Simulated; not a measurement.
**Charge state −1 of V_O (site 1) in PdSO4 (C2/c)**

How does the lattice of PdSO4 (C2/c) respond to V_O (site 1) at charge −1, and which states lie at the filling edge? The model is a cell of 48 host atoms with 1 O taken out.

Main program and level: unnamed code; plane-wave PAW DFT, LDA and PBEsol; relaxation and single points of a defect supercell at fixed charge in a uniform background.

Report form: the programs' logs are mostly left out.

### Step 1. Starting point

The cell holds 47 atoms: 8 Pd, 8 S and 31 O. Cell: a = 9.663 Å, b = 9.355 Å, c = 9.505 Å, α = 61.6°, β = 72.9°, γ = 59.9°. It derives from PdSO4 (space group C2/c). Nearest the centre at fractional (0.646, 0.442, 0.569): S11 at 1.48 Å, Pd8 at 1.98 Å, O23 at 2.38 Å, O19 at 2.42 Å, O43 at 2.46 Å, O20 at 2.70 Å, O26 at 2.90 Å, O37 at 2.93 Å. The cell carries charge −1.

The host's dielectric constants go in as inputs: principal values (3.84, 4.15, 4.88) for the electrons alone, principal values (5.25, 5.51, 6.63) with the ions, computed on the host (DFPT, LDA).

The cell's shortest repeat is 9.4 Å.

Spin is on, and the cell's moment is fixed at 1 μB.

### Step 2. Geometry, LDA

The atoms start from small random displacements. Forces are taken at the zone centre alone. The cell holds 1 electron more than the neutral one, with a uniform background that keeps it neutral on the whole. The electron count is odd, so at least one spin is unpaired; this run locks the moment at 1 μB.

qm1_M1.relax/input.yaml reads:

```yaml
crystal:
  lattice:
    - [-1.42657716, 6.12807884, 7.33403618]
    - [5.839451, 0.0, 7.30859539]
    - [7.26602816, 6.12807884, -0.02544079]
  atoms:
    - { symbol: Pd, position: [0.0, 0.5, 0.25] }
    - { symbol: Pd, position: [0.0, 0.5, 0.75] }
    - { symbol: Pd, position: [0.5, 0.0, 0.25] }
    - { symbol: Pd, position: [0.5, 0.0, 0.75] }
    - { symbol: Pd, position: [0.0, 0.0, 0.25] }
    - { symbol: Pd, position: [0.0, 0.0, 0.75] }
    - { symbol: Pd, position: [0.5, 0.5, 0.25] }
    - { symbol: Pd, position: [0.5, 0.5, 0.75] }
    - { symbol: S, position: [0.16438626, 0.08561374, 0.41438626] }
    - { symbol: S, position: [0.16438626, 0.08561374, 0.91438626] }
    - { symbol: S, position: [0.66438626, 0.58561374, 0.41438626] }
    - { symbol: S, position: [0.66438626, 0.58561374, 0.91438626] }
    - { symbol: S, position: [0.33561374, 0.41438626, 0.08561374] }
    - { symbol: S, position: [0.33561374, 0.41438626, 0.58561374] }
    - { symbol: S, position: [0.83561374, 0.91438626, 0.08561374] }
    - { symbol: S, position: [0.83561374, 0.91438626, 0.58561374] }
    - { symbol: O, position: [0.16635356, 0.04505252, 0.28044555] }
    - { symbol: O, position: [0.16635356, 0.04505252, 0.78044555] }
    - { symbol: O, position: [0.66635356, 0.54505252, 0.28044555] }
    - { symbol: O, position: [0.66635356, 0.54505252, 0.78044555] }
    - { symbol: O, position: [0.03044555, 0.25814837, 0.41635356] }
    - { symbol: O, position: [0.03044555, 0.25814837, 0.91635356] }
    - { symbol: O, position: [0.53044555, 0.75814837, 0.41635356] }
    - { symbol: O, position: [0.53044555, 0.75814837, 0.91635356] }
    - { symbol: O, position: [0.33364644, 0.45494748, 0.21955445] }
    - { symbol: O, position: [0.33364644, 0.45494748, 0.71955445] }
    - { symbol: O, position: [0.83364644, 0.95494748, 0.21955445] }
    - { symbol: O, position: [0.83364644, 0.95494748, 0.71955445] }
    - { symbol: O, position: [0.46955445, 0.24185163, 0.08364644] }
    - { symbol: O, position: [0.46955445, 0.24185163, 0.58364644] }
    - { symbol: O, position: [0.96955445, 0.74185163, 0.08364644] }
    - { symbol: O, position: [0.96955445, 0.74185163, 0.58364644] }
    - { symbol: O, position: [0.18101711, 0.40693503, 0.10443972] }
    - { symbol: O, position: [0.18101711, 0.40693503, 0.60443972] }
    - { symbol: O, position: [0.68101711, 0.90693503, 0.10443972] }
    - { symbol: O, position: [0.68101711, 0.90693503, 0.60443972] }
    - { symbol: O, position: [0.35443972, 0.55760814, 0.43101711] }
    - { symbol: O, position: [0.35443972, 0.55760814, 0.93101711] }
    - { symbol: O, position: [0.85443972, 0.05760814, 0.43101711] }
    - { symbol: O, position: [0.85443972, 0.05760814, 0.93101711] }
    - { symbol: O, position: [0.31898289, 0.09306497, 0.39556028] }
    - { symbol: O, position: [0.31898289, 0.09306497, 0.89556028] }
    - { symbol: O, position: [0.81898289, 0.59306497, 0.39556028] }
    - { symbol: O, position: [0.81898289, 0.59306497, 0.89556028] }
    - { symbol: O, position: [0.14556028, 0.94239186, 0.06898289] }
    - { symbol: O, position: [0.14556028, 0.94239186, 0.56898289] }
    - { symbol: O, position: [0.64556028, 0.44239186, 0.06898289] }
  host:
    repeats: [1, 1, 1]
    atoms:
      - { symbol: Pd, position: [0.0, 0.5, 0.25] }
      - { symbol: Pd, position: [0.0, 0.5, 0.75] }
      # ... 46 more atoms of the perfect host
total_charge: -1
basis:
  ecutwfc: 420
  xc_grid: 2
hamiltonian:
  xc: lda
kpoints:
  mp_grid: { grid: [1, 1, 1] }
magnetization:
  spin_polarized: true
  initial_magnetization: 1
  spin_locking: { lock_magnetization: hard }
scf:
  occupations: { method: fixed }
  max_iter: 80
output:
  forces: true
  charged_corrections:
    epsilon: [[4.16, 0.0, -0.48], [0.0, 4.15, 0.0], [-0.48, 0.0, 4.56]]
    static_epsilon: [[5.67, 0.0, -0.63], [0.0, 5.51, 0.0], [-0.63, 0.0, 6.21]]
    defect_position: [0.643647, 0.451239, 0.564137]
relax:
  f_tol: 0.02
  max_steps: 80
  random_displacement: { seed: 2941 }
checkpoint:
  write: "../qm1_M1.relax.run"
  compress: false
  write_wavefunctions: true
  write_every: 100000
```

Launch:

```console
$ dft run input.yaml --threads 4 --pin off --max-ram 6594MiB --backend cpu --events-out ev --progress --plain --runs-dir out
```

It took 78 s on 4 threads of Arm Neoverse V2, shared host; peak memory 1.2 GiB.

The steps of the relaxation:

| step | energy less that of the first step (eV) | largest force component (eV/Å) |
| --- | --- | --- |
| 1 | 0.0000 | 7.1895 |
| 2 | -2.3483 | 4.7119 |
| 3 | -3.9764 | 1.1954 |
| 4 | -4.2259 | 0.3347 |
| 5 | -4.2767 | 0.2690 |
| 6 | -4.2683 | 0.6181 |
| 7 | -4.3020 | 0.1355 |
| 8 | -4.2979 | 0.1637 |
| 9 | -4.3085 | 0.0798 |
| 10 | -4.3094 | 0.0818 |
| 11 | -4.3108 | 0.0274 |
| 12 | -4.3110 | 0.0149 |

Relaxation steps 6, 8 were tried and not accepted.

The atoms that moved most (Å, from the sites as typed, ahead of the random displacement, the mean shift of all atoms taken out):

| atom | dx | dy | dz | length |
| --- | --- | --- | --- | --- |
| O19 | 0.190 | 0.260 | -0.266 | 0.418 |
| Pd8 | -0.286 | -0.068 | 0.230 | 0.373 |
| S11 | 0.282 | 0.142 | -0.155 | 0.352 |
| O43 | 0.111 | 0.181 | -0.201 | 0.292 |
| O30 | -0.137 | -0.134 | -0.095 | 0.214 |
| O26 | -0.203 | 0.041 | 0.039 | 0.210 |
| O20 | -0.031 | 0.145 | 0.115 | 0.187 |
| O37 | -0.053 | -0.136 | -0.114 | 0.185 |

The largest force component ends at 0.0149 eV/Å, within the tolerance of 0.02 eV/Å. The energy fell by 4.31 eV, counted from the randomly displaced start.

The atoms nearest to the centre after the run:

| atom | distance (Å) |
| --- | --- |
| S11 | 1.235 |
| Pd8 | 1.632 |
| O19 | 2.024 |
| O43 | 2.241 |
| O23 | 2.482 |
| O26 | 2.748 |
| O20 | 2.789 |
| O37 | 3.098 |
| S14 | 3.154 |

### Step 3. Levels and charges at this geometry

The relaxed structure is kept and the sampling changed to a 2×2×2 shifted mesh. This run also reports how far each state near the gap is spread, and the spin density at the nuclei.

The sampling is now a 2×2×2 shifted mesh.

qm1_M1.point/input.yaml reads:

```yaml
crystal:
  checkpoint: "../qm1_M1.relax.run"
  host: checkpoint
total_charge: -1
basis:
  ecutwfc: 420
  xc_grid: 2
hamiltonian:
  xc: lda
kpoints:
  mp_grid: { grid: [2, 2, 2], shift: [0.5, 0.5, 0.5] }
magnetization:
  spin_polarized: true
  initial_magnetization: 1
  spin_locking: { lock_magnetization: hard }
scf:
  occupations: { method: fermi_dirac, width: 0.01 }
  max_iter: 80
output:
  forces: true
  eigenvalues: true
  charged_corrections:
    epsilon: [[4.16, 0.0, -0.48], [0.0, 4.15, 0.0], [-0.48, 0.0, 4.56]]
    static_epsilon: [[5.67, 0.0, -0.63], [0.0, 5.51, 0.0], [-0.63, 0.0, 6.21]]
    defect_position: [0.643647, 0.451239, 0.564137]
  eigenstates: { localisation: true }
  populations: true
  efg: {}
checkpoint:
  write: "../qm1_M1.point.run"
  compress: false
  write_wavefunctions: false
  write_every: 100000
```

It took 97 s on 4 threads; peak memory 3.2 GiB; 6.3 min of CPU time.

Under LDA at a 2×2×2 shifted mesh the largest force component on this structure is 0.22 eV/Å, so it isn't at rest in these settings.

From eigenstates.tsv, first k-point; energies on the run's zero. The participation number counts the atoms that a state is spread over, of 47; bands count from 0.

| spin | band | energy (eV) | occupation | participation | largest share on | share |
| --- | --- | --- | --- | --- | --- | --- |
| down | 183 | 5.103 | 1.00 | 7.8 | Pd8 | 0.24 |
| down | 184 | 5.126 | 1.00 | 8.2 | Pd2 | 0.28 |
| down | 185 | 5.218 | 1.00 | 7.1 | Pd1 | 0.23 |
| down | 186 | 5.284 | 1.00 | 6.3 | Pd1 | 0.31 |
| down | 187 | 5.366 | 1.00 | 4.9 | Pd8 | 0.41 |
| down | 188 | 5.495 | 1.00 | 2.6 | Pd8 | 0.61 |
| down | 189 | 6.527 | 0.00 | 17.0 | Pd6 | 0.13 |
| down | 190 | 6.801 | 0.00 | 14.4 | Pd5 | 0.17 |
| down | 191 | 6.816 | 0.00 | 13.3 | Pd5 | 0.17 |
| down | 192 | 6.861 | 0.00 | 10.5 | Pd6 | 0.25 |
| down | 193 | 7.058 | 0.00 | 7.5 | Pd2 | 0.33 |
| up | 184 | 5.077 | 1.00 | 10.7 | Pd8 | 0.17 |
| up | 185 | 5.161 | 1.00 | 7.5 | Pd1 | 0.28 |
| up | 186 | 5.196 | 1.00 | 6.7 | Pd8 | 0.32 |
| up | 187 | 5.291 | 1.00 | 7.4 | Pd1 | 0.24 |
| up | 188 | 5.379 | 1.00 | 5.2 | Pd8 | 0.39 |
| up | 189 | 6.330 | 1.00 | 7.3 | Pd8 | 0.34 |
| up | 190 | 6.632 | 0.00 | 14.9 | Pd6 | 0.14 |
| up | 191 | 6.787 | 0.00 | 8.8 | Pd5 | 0.29 |
| up | 192 | 6.822 | 0.00 | 11.3 | Pd4 | 0.21 |
| up | 193 | 6.997 | 0.00 | 11.6 | Pd1 | 0.23 |
| up | 194 | 7.048 | 0.00 | 7.7 | Pd2 | 0.32 |

Under LDA at the first k-point of a 2×2×2 shifted mesh, the highest filled state is spin up, spread over 7 of 47 atoms, and the lowest empty one, 0.20 eV above it, is spin down, spread over 17 of 47 atoms.

Löwdin populations of the atoms near the centre, and their excess over far atoms of the same element, which can also hold differences between inequivalent host sites (the log counts sites from 0):

| atom | distance from the centre (Å) | electrons | excess |
| --- | --- | --- | --- |
| S11 | 1.23 | 4.277 | 0.751 |
| Pd8 | 1.63 | 17.024 | 0.284 |
| O19 | 2.02 | 6.768 | 0.007 |
| O43 | 2.24 | 6.747 | -0.014 |
| O23 | 2.48 | 6.759 | -0.001 |
| O26 | 2.75 | 6.787 | 0.026 |
| O20 | 2.79 | 6.795 | 0.035 |
| O37 | 3.10 | 6.747 | -0.014 |

The largest moments in the atoms' spheres: Pd8 0.41, Pd1 0.09, Pd3 0.04, O38 0.03, O26 0.03, O20 0.03 μB.

Contact couplings A = (2/3) μ0 ge μB gN μN ρs / (2S h), for each element's most abundant magnetic isotope:

| atom | isotope | distance from the centre (Å) | contact spin density (e/Å³) | A (MHz) |
| --- | --- | --- | --- | --- |
| S11 | 33S | 1.23 | 2.12 | 108.0 |
| O20 | 17O | 2.79 | 0.740 | -66.5 |
| Pd8 | 105Pd | 1.63 | -1.65 | 50.3 |
| O38 | 17O | 3.84 | 0.422 | -37.9 |
| O43 | 17O | 2.24 | 0.411 | -36.9 |
| O26 | 17O | 2.75 | 0.390 | -35.1 |
| O23 | 17O | 2.48 | 0.273 | -24.5 |
| O33 | 17O | 5.70 | 0.163 | -14.6 |
| O31 | 17O | 5.13 | 0.108 | -9.7 |
| O21 | 17O | 3.39 | 0.100 | -9.0 |

### Step 4. Single point, PBEsol

PBEsol on the same structure is run to see how far the result rests on the functional, though not on the errors that semilocal functionals share; the sampling changes too, to the zone centre alone, so differences hold both changes. This run also reports how far each state near the gap is spread, and the spin density at the nuclei.

The sampling is now the zone centre alone.

qm1_M1.pbesol/input.yaml, as its differences from qm1_M1.point/input.yaml of step 3:

```diff
@@ -8,5 +8,5 @@
 hamiltonian:
-  xc: lda
+  xc: pbesol
 kpoints:
-  mp_grid: { grid: [2, 2, 2], shift: [0.5, 0.5, 0.5] }
+  mp_grid: { grid: [1, 1, 1] }
 magnetization:
@@ -29,3 +29,4 @@
 checkpoint:
-  write: "../qm1_M1.point.run"
+  read: "../qm1_M1.relax.run"
+  write: "../qm1_M1.pbesol.run"
   compress: false
```

Elapsed: 16 s, on 4 threads; peak memory 1.2 GiB.

Under PBEsol at the zone centre alone the largest force component on this structure is 0.36 eV/Å, so it isn't at rest in these settings.

Under PBEsol at the zone centre alone, the highest filled state is spin up, spread over 6 of 47 atoms, and the lowest empty one, 0.30 eV above it, is spin down, spread over 17 of 47 atoms.

The largest moments in the atoms' spheres: Pd8 0.42, Pd1 0.07, Pd3 0.05, Pd2 0.03, O26 0.03, O20 0.03 μB.

Contact couplings A = (2/3) μ0 ge μB gN μN ρs / (2S h), for each element's most abundant magnetic isotope:

| atom | isotope | distance from the centre (Å) | contact spin density (e/Å³) | A (MHz) |
| --- | --- | --- | --- | --- |
| S11 | 33S | 1.23 | 1.83 | 93.3 |
| O20 | 17O | 2.79 | 0.733 | -65.8 |
| Pd8 | 105Pd | 1.63 | -1.90 | 57.8 |
| O26 | 17O | 2.75 | 0.423 | -38.0 |
| O43 | 17O | 2.24 | 0.321 | -28.8 |

From the caveats of place-levels on the LDA run of this state at a 2×2×2 shifted mesh, each cut to its opening words:

- charge −1 (1 μB): how wide its charge is, is not read beside other atoms or cores, and a band state would take no correction
- charge −1 (1 μB): a band-filling correction moves a carrier to the host's band edge, which changes its energy by -0.074 eV
- charge −1 (1 μB): its sublattices stand up to 0.0921 Å off the host's, which by the two runs' forces adds about +0.03 eV to its energy against the host's, and moves the band [...]
- charge −1 (1 μB): its displacements don't fall off away from the defect: farther atoms stand 0.091 Å off the host's places
- charge −1 (1 μB): it set out from the moments of a save, which an earlier run chose

### Step 5. Summary of results

```yaml
charge: −1
total_moment: 1.00 μB, locked in the input
energy_gained_in_the_first_finished_relaxation_of_this_state_as_set_up: 4.31 eV, from the randomly displaced start
largest_displacement_from_the_ideal_sites_lda: 0.42 Å
atoms_nearest_to_the_centre_lda: S 1.23, Pd 1.63, O 2.02, O 2.24, O 2.48, O 2.75, O 2.79 Å
highest_filled_state_at_the_first_k_point_lda_2x2x2_shifted_mesh: spin up, spread over 7 of 47 atoms
lowest_empty_state_at_the_first_k_point_lda_2x2x2_shifted_mesh: 0.20 eV above it, spin down, spread over 17 of 47 atoms
largest_moment_in_an_atom_s_sphere_lda_2x2x2_shifted_mesh: 0.41 μB on Pd8
highest_filled_state_at_the_first_k_point_pbesol_zone_centre_alone: spin up, spread over 6 of 47 atoms
lowest_empty_state_at_the_first_k_point_pbesol_zone_centre_alone: 0.30 eV above it, spin down, spread over 17 of 47 atoms
largest_moment_in_an_atom_s_sphere_pbesol_zone_centre_alone: 0.42 μB on Pd8
```

In words: At charge −1 the cell relaxes by 4.31 eV from its start (a figure that depends in part on that start) in its first finished relaxation; after the last one (LDA) atoms stand up to 0.42 Å from the ideal sites; at the first k-point (LDA, 2×2×2 shifted mesh) the highest filled state is spread over 7 of 47 atoms and the lowest empty one lies 0.20 eV above it. place-levels (LDA) holds charge −1 at 1 μB, and puts (0/−1) at 1.25 eV (with band filling) above the valence top, with a gap of 1.25 eV. The energy fell by 4.311 eV from the randomly displaced start; against the sites as typed, O19 ends farthest off, by 0.42 Å, once the mean shift is taken out. Under LDA at a 2×2×2 shifted mesh the largest force component on this structure is 0.22 eV/Å, so it isn't at rest in these settings. Under LDA at a 2×2×2 shifted mesh, the place-levels run that reads this state adds a band-filling term of -0.07 eV, which it does where it finds carriers beyond a band edge of the host. What this leaves open (LDA results): LDA makes the gap too small and tends to spread out bound carriers; spin–orbit coupling, which can matter with heavy atoms, is left out; force components of up to 0.22 eV/Å remain in a run at the final settings.

[Logs are printed without paths, hosts, clocks, repeated set-up lines and the standing remarks that a program may print on its own settings, such as how far it seeks lower states.]

[Hosts, paths, dates, database ids (printed as entryN), source tags and the programs' standing remarks are cut or masked in the printed files.]

[A defect's name tells the site on which it was built; relaxed atoms can leave that site.]

[For some hosts the program warned that the k-mesh of the response run may be too coarse for force constants and the static dielectric constant; such warnings are not shown here.]
